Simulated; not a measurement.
# The energy per atom of CsNbN2 (Fd-3m)

Aim: the relaxed structure and energy per atom of CsNbN2 (Fd-3m), a reference for formation energies.

Method: plane-wave PAW DFT, PBEsol; relaxation of a reference phase for chemical potentials; PAW set soft_1.

### Step 1. The structure

The structure is cubic, space group Fd-3m (No. 227). The conventional cell has a = 8.962 Å, b = 8.962 Å, c = 8.962 Å, α = 90.00°, β = 90.00°, γ = 90.00°. Nearest to Cs lie 12 N at 3.72 Å and 4 Nb at 3.88 Å and 4 Cs at 3.88 Å. Nearest to Nb lie 4 N at 1.94 Å. Nearest to N lie 2 Nb at 1.94 Å and 6 Cs at 3.72 Å. Farther neighbours and most contacts between anions are not listed.

As a file:

```xyz
8
Lattice="0.0000 4.4812 4.4812 4.4812 0.0000 4.4812 4.4812 4.4812 0.0000" Properties=species:S:1:pos:R:3 pbc="T T T"
Cs    6.7217    6.7217    6.7217
Cs    4.4812    4.4812    4.4812
Nb    2.2406    2.2406    2.2406
Nb    0.0000    0.0000    0.0000
N     1.1203    1.1203    1.1203
N     1.1203    3.3609    3.3609
N     3.3609    1.1203    3.3609
N     3.3609    3.3609    1.1203
```

### Step 2. Reference phase

Lattice and positions are set free, within the symmetry that the program keeps.

The input, pbesol/input.yaml:

```yaml
crystal:
  lattice:
    - [0.0, 4.4811593, 4.4811593]
    - [4.4811593, 0.0, 4.4811593]
    - [4.4811593, 4.4811593, 0.0]
  atoms:
    - { symbol: Cs, position: [0.75, 0.75, 0.75] }
    - { symbol: Cs, position: [0.5, 0.5, 0.5] }
    - { symbol: Nb, position: [0.25, 0.25, 0.25] }
    - { symbol: Nb, position: [0.0, 0.0, 0.0] }
    - { symbol: "N", position: [0.125, 0.125, 0.125] }
    - { symbol: "N", position: [0.625, 0.125, 0.125] }
    - { symbol: "N", position: [0.125, 0.625, 0.125] }
    - { symbol: "N", position: [0.125, 0.125, 0.625] }
basis:
  ecutwfc: 420
  xc_grid: 2
hamiltonian:
  xc: pbesol
  pseudopotentials: { kind: paw, paw: { folder: soft_1 }, xc_functional: pbe }
kpoints:
  mp_grid: { grid: [5, 5, 5] }
scf:
  occupations: { method: fermi_dirac, width: 0.01 }
  max_iter: 150
output:
  forces: true
  stress: true
relax:
  f_tol: 0.01
  max_steps: 60
  cell: {}
checkpoint:
  write: "../pbesol.run"
  compress: false
  write_wavefunctions: false
  write_every: 100000
```

The run is started by

```console
$ dft run input.yaml --threads 4 --pin off --max-ram 7536MiB --backend cpu --events-out ev --progress --plain --runs-dir out
```

Numbers of over 12 decimals in the logs are rounded to 6 here.

What it wrote:

```text
[... repeated set-up lines and file paths are left out, and long positions are rounded to six places ...]
Engine: dft, aarch64-unknown-linux-gnu
Pseudopotentials: kind: paw
Pseudopotential: Cs, paw, valence charge 9, recommended cutoff 420 eV (normal), soft_1/Cs.paw
Pseudopotential: Nb, paw, valence charge 13, recommended cutoff 420 eV (normal), soft_1/Nb.paw
Pseudopotential: N, paw, valence charge 5, recommended cutoff 420 eV (normal), soft_1/N.paw
Functional definition: PBEsol
  exchange = pbesol_x
  correlation = pbesol_c
Crystal: 8 atoms, lattice volume = 179.970 Å³
Basis set: ecut = 420 eV, 3527 PW (Γ), exchange–correlation on 90×90×90 points (8 copies of the dense FFT grid, shifted against one another)
Bands: 40, of which v1, the nominal top of the filled ones, is band 32 counted from 1 (31 counted from 0)
Symmetry: 48 space group operations
Space group: Fd-3m (ITA 227), of the structure as read, at distance tolerance 5.6e-5 Å
k-points: 10 of 125
Non-local potential: Cs, projectors of the file, l = 0: 3, l = 1: 2, l = 2: 2, l = 3: 2
Non-local potential: Nb, projectors of the file, l = 0: 3, l = 1: 2, l = 2: 2, l = 3: 1
Non-local potential: N, projectors of the file, l = 0: 2, l = 1: 2, l = 2: 1
PAW form: soft (Blöchl's): semilocal exchange-correlation on the pseudo side does not see the compensation charge
PAW frozen core: Cs, regenerated for the run's functional, and the local potential with it (the file was generated under x = pbe(κ = 0.804, μ = 0.219515), c = pbe(β = 0.066725))
PAW frozen core: Nb, regenerated for the run's functional, and the local potential with it (the file was generated under x = pbe(κ = 0.804, μ = 0.219515), c = pbe(β = 0.066725))
PAW frozen core: N, regenerated for the run's functional, and the local potential with it (the file was generated under x = pbe(κ = 0.804, μ = 0.219515), c = pbe(β = 0.066725))
PAW one-centre angular grid: Cs, 194 points (default); XC on 64 Gauss nodes
PAW one-centre angular grid: Nb, 590 points (default); XC on 64 Gauss nodes
PAW one-centre angular grid: N, 110 points (default); XC on 64 Gauss nodes
Initial density: superposition of atomic densities (chi_scale 0.1, normalization cell, long waves kept (reshape's long-wave potential 0.01 eV rms))
Initial wavefunctions: pseudopotential atomic-orbital guess
Functional: x = pbesol(κ = 0.804, μ = 0.123457), c = pbesol(β = 0.046)
SCF iter   1: F=—  HF=-21686.884467 eV  |F-HF|=—  |Δ(HF+E_count)|=         —  Δρ=7.79e-2  dr2=1.43e1  ethr=3.10e-3  ⟨swp⟩=9.5  Hψ=2004  notcnv=0
preconditioner: auto → Resta (q_TF=auto, 2.296 Å⁻¹)  ε∞=4.3  [insulator: Δε(μ)=2.799 eV  Ē_g=10.070 eV  σ=0.010 eV  W_gap=1.00  n_scr=26 (ndim 8)  ℏωp=18.4 eV  f_vac=0.001  D(μ)=0.00/eV (n_scr^D=0)  ε∞_Penn≈4.3]
SCF iter   2: F=—  HF=-21684.025236 eV  |F-HF|=—  |Δ(HF+E_count)|=    2.86e0  Δρ=4.53e-2  dr2=2.45e0  ethr=3.10e-3  ⟨swp⟩=3.2  Hψ=1029  notcnv=0  defer=24
SCF iter   3: F=—  HF=-21683.595304 eV  |F-HF|=—  |Δ(HF+E_count)|=   4.30e-1  Δρ=1.83e-2  dr2=4.03e-1  ethr=3.10e-3  ⟨swp⟩=2.3  Hψ=679  notcnv=0  defer=22
SCF iter   4: F=—  HF=-21683.527531 eV  |F-HF|=—  |Δ(HF+E_count)|=   6.78e-2  Δρ=3.30e-3  dr2=1.73e-2  ethr=6.30e-4  ⟨swp⟩=3.6  Hψ=642  notcnv=0  defer=23
SCF iter   5: F=—  HF=-21683.530463 eV  |F-HF|=—  |Δ(HF+E_count)|=   2.93e-3  Δρ=1.66e-3  dr2=7.83e-3  ethr=2.70e-5  ⟨swp⟩=3.4  Hψ=817  notcnv=0  defer=23
SCF iter   6: F=—  HF=-21683.529134 eV  |F-HF|=—  |Δ(HF+E_count)|=   1.33e-3  Δρ=6.03e-4  dr2=9.97e-4  ethr=1.22e-5  ⟨swp⟩=3.2  Hψ=577  notcnv=0  defer=23
SCF iter   7: F=—  HF=-21683.529024 eV  |F-HF|=—  |Δ(HF+E_count)|=   1.09e-4  Δρ=8.48e-5  dr2=1.91e-5  ethr=1.56e-6  ⟨swp⟩=2.2  Hψ=558  notcnv=0  defer=23
SCF iter   8: F=—  HF=-21683.529131 eV  |F-HF|=—  |Δ(HF+E_count)|=   1.07e-4  Δρ=5.16e-6  dr2=6.13e-8  ethr=1.56e-10  ⟨swp⟩=3.2  Hψ=1872  notcnv=0
SCF iter   9: F=-21683.529131 eV  HF=-21683.529131 eV  |F-HF|=6.83e-9  |Δ(HF+E_count)|=   2.85e-8  Δρ=1.82e-6  dr2=9.17e-9  ethr=9.58e-11  ⟨swp⟩=2.0  Hψ=1371  notcnv=0
SCF 1 converged in 9 iterations: F = -21683.529131 eV  dr2 = 9.17e-9
  greatest PAW one-centre occupation: 0.998 electrons in one spin orbital (limit 2), on the Nb atom at site 3 (counted from 0), in its partial waves of l = 0
relax step   1: F+E_penalty+E_count = -21683.52913094 eV  Δ(F+E_penalty+E_count) = +0.000e0 eV  max|allowed force component| = 2.819e-17 eV/Å  Δτ_max = 0.0000 Å  P = -3.230 GPa  Ω = 179.970 Å³  (9 SCF iters, dr2 threshold 1.00e-7 eV, accepted)
[... the SCF cycles and remarks between the steps are left out from here to the last step ...]
relax step   2: F+E_penalty+E_count = -21683.59551785 eV  Δ(F+E_penalty+E_count) = -6.639e-2 eV  max|allowed force component| = 7.242e-17 eV/Å  Δτ_max = 0.0000 Å  P = -0.088 GPa  Ω = 174.136 Å³  energy of the carried Pulay correction = +4.410e-3 eV  (5 SCF iters, dr2 threshold 8.00e-7 eV, accepted)
relax step   3: F+E_penalty+E_count = -21683.59568107 eV  Δ(F+E_penalty+E_count) = -1.632e-4 eV  max|allowed force component| = 6.216e-17 eV/Å  Δτ_max = 0.0000 Å  P = +0.005 GPa  Ω = 173.978 Å³  energy of the carried Pulay correction = +4.532e-3 eV  (5 SCF iters, dr2 threshold 1.95e-8 eV, accepted)
Initial wavefunctions: pseudopotential atomic-orbital guess (no wavefunctions were taken with the density)
iter 1 solved again at ethr=7.66e-8 eV; its pass at ethr=3.10e-3 eV (dr2=4.90e-5 eV) is discarded
SCF iter   1: F=—  HF=-21683.591913 eV  |F-HF|=—  |Δ(HF+E_count)|=         —  Δρ=8.43e-5  dr2=1.76e-6  ethr=7.66e-8  ⟨swp⟩=3.6  Hψ=3117  notcnv=0
SCF iter   2: F=—  HF=-21683.592022 eV  |F-HF|=—  |Δ(HF+E_count)|=   1.09e-4  Δρ=4.33e-5  dr2=6.93e-7  ethr=2.76e-9  ⟨swp⟩=2.0  Hψ=620  notcnv=0
SCF iter   3: F=—  HF=-21683.592023 eV  |F-HF|=—  |Δ(HF+E_count)|=   9.70e-7  Δρ=1.94e-5  dr2=1.05e-7  ethr=1.08e-9  ⟨swp⟩=2.0  Hψ=505  notcnv=0
SCF iter   4: F=—  HF=-21683.592023 eV  |F-HF|=—  |Δ(HF+E_count)|=   2.51e-7  Δρ=1.19e-6  dr2=6.92e-10  ethr=1.64e-10  ⟨swp⟩=2.0  Hψ=620  notcnv=0
SCF iter   5: F=-21683.592023 eV  HF=-21683.592023 eV  |F-HF|=2.91e-11  |Δ(HF+E_count)|=   1.06e-9  Δρ=1.80e-7  dr2=2.06e-11  ethr=1.00e-12  ⟨swp⟩=4.9  Hψ=1341  notcnv=0
SCF 4 converged in 5 iterations: F = -21683.592023 eV  dr2 = 2.06e-11
relax step   4: F+E_penalty+E_count = -21683.59202324 eV  Δ(F+E_penalty+E_count) = +3.658e-3 eV  max|allowed force component| = 3.867e-17 eV/Å  Δτ_max = 0.0000 Å  P = -0.038 GPa  Ω = 173.978 Å³  stress off target by 3.83e-2 GPa  SCF on the basis re-selected at this cell (its energy is not comparable with the rows above)  (5 SCF iters)
basis re-selected at this cell: Δ(F+E_penalty+E_count) = +3.658e-3 eV, ΔP = -0.043 GPa vs the last step (what re-selecting the basis moved, of the pressure what is left beyond the Pulay correction that the steps carried, after the strain that the cell walked [...]
SCF converged after 5 iterations
Free energy (F): -21683.592023 eV
Harris-Foulkes:  -21683.592023 eV  (|F-HF|=2.91e-11)
Internal energy: -21683.592023 eV  (E = F + TS)
E sigma→0 (E₀):  -21683.592023 eV
Fermi energy:    8.285759 eV
--- Per-component energies (eV) ---
  E_band       = -443.881829
  E_kinetic    = 1544.009026
  E_local      = -4228.977047  (includes V_loc(G=0)·N_el)
  E_nonlocal   = 377.058601
  E_hartree    = 1585.122921
  E_xc         = -919.907681
  E_vxc        = -973.285737  (∫ρ·V_xc dr)
  E_paw        = -16497.624178  (= ΣΔE_a)
  E_vpaw       = -332.935679  (= ΣTr[D̂ρ^β])
  E_aug_tail   = 0.003247  (compensation charges beyond the density's cutoff)
  E_ewald      = -3544.055055
  E_core_change = 0.778142  (= ΣΔE_core)
  E_smearing   = -0.000000  (= −TS)
  E_closure    = 0.000000  (closes the sum)
  Σ components = -21683.592023   (vs F -21683.592023, Δ=0.00e0)
--- Forces (eV/Å), atoms counted from 1 ---
  atom   1  Cs     0.00000000     0.00000000    -0.00000000
  atom   2  Cs    -0.00000000    -0.00000000    -0.00000000
  atom   3  Nb     0.00000000     0.00000000     0.00000000
  atom   4  Nb    -0.00000000     0.00000000    -0.00000000
  atom   5  N     -0.00000000     0.00000000    -0.00000000
  atom   6  N      0.00000000     0.00000000    -0.00000000
  atom   7  N      0.00000000     0.00000000     0.00000000
  atom   8  N     -0.00000000     0.00000000     0.00000000
  max |Σ_I F_I| component: 2.37e-17 eV/Å
--- Stress (GPa, compression-positive) ---
       -0.038274       0.000000       0.000000
        0.000000      -0.038274      -0.000000
        0.000000      -0.000000      -0.038274
  P = ⅓ Tr σ = -0.0383 GPa (-0.383 kbar)
--- Relaxed structure (3 steps of the walk, 3 accepted, 1 SCFs on fresh bases) ---
  F+E_penalty+E_count = -21683.59202324 eV   max|allowed force component| = 3.867e-17 eV/Å   (the final SCF, on the basis selected at the relaxed cell)
  cell:  # Å, volume = 173.9778 Å³
    - [0, 4.430859, 4.430859]
    - [4.430859, 0, 4.430859]
    - [4.430859, 4.430859, 0]
  atoms:
    - { symbol: Cs, position: [0.75, 0.75, 0.75] }
    - { symbol: Cs, position: [0.5, 0.5, 0.5] }
    - { symbol: Nb, position: [0.25, 0.25, 0.25] }
    - { symbol: Nb, position: [0, 0, 0] }
    - { symbol: N, position: [0.125, 0.125, 0.125] }
    - { symbol: N, position: [0.625, 0.125, 0.125] }
    - { symbol: N, position: [0.125, 0.625, 0.125] }
    - { symbol: N, position: [0.125, 0.125, 0.625] }
```

Run time: 4.3 s. Hardware: 4 threads of Arm Neoverse V2, shared host; peak memory 0.57 GiB.

Relaxation path:

| step | energy less that of the first step (eV) | largest force component (eV/Å) | pressure (GPa) | volume (Å³) |
| --- | --- | --- | --- | --- |
| 1 | 0.0000 | 0.0000 | -3.23 | 179.97 |
| 2 | -0.0664 | 0.0000 | -0.09 | 174.14 |
| 3 | -0.0665 | 0.0000 | 0.00 | 173.98 |
| 4* | -0.0629 | 0.0000 | -0.04 | 173.98 |

Relaxation steps marked * repeat the geometry before them on a plane-wave basis chosen anew for their cell, so energy and pressure can jump there.

The run keeps the 48 symmetry operations that it works with, so distortions that break them were not tested.

| conventional cell, symmetrised | before | after | change |
| --- | --- | --- | --- |
| a (Å) | 8.962 | 8.862 | -1.1 % |
| b (Å) | 8.962 | 8.862 | -1.1 % |
| c (Å) | 8.962 | 8.862 | -1.1 % |
| volume (Å³/atom) | 22.50 | 21.75 | -3.3 % |

Final coordinates:

```xyz
8
Lattice="0.0000 4.4309 4.4309 4.4309 0.0000 4.4309 4.4309 4.4309 0.0000" Properties=species:S:1:pos:R:3 pbc="T T T"
Cs    6.6463    6.6463    6.6463
Cs    4.4309    4.4309    4.4309
Nb    2.2154    2.2154    2.2154
Nb    0.0000    0.0000    0.0000
N     1.1077    1.1077    1.1077
N     1.1077    3.3231    3.3231
N     3.3231    1.1077    3.3231
N     3.3231    3.3231    1.1077
```

This step gave:

| Quantity | Value |
| --- | --- |
| energy per atom on the program's zero | -2710.4490 eV |

The relaxation ends with a pressure of -0.04 GPa.

### Step 3. Summary of results

```yaml
formation_energy_from_cs_bcc_nb_bcc_and_n_n2_molecule: -0.858 eV/atom
volume_per_atom_start_and_end: 22.50 and 21.75 Å³
cell_vectors_at_the_end_lengths: 6.266, 6.266, 6.266 Å
```

The cell shrank by 3.3 % in volume. The energy per atom is on the program's own zero and has a meaning only in differences between runs alike.

[Logs are printed without paths, hosts, clocks, repeated set-up lines and the standing remarks that a program may print on its own settings, such as how far it seeks lower states.]

[Elemental Th, Pa, Ac and Ra were run at their measured lattice, without relaxation.]

[Hosts, paths, dates, database ids (printed as entryN), source tags and the programs' standing remarks are cut or masked in the printed files.]
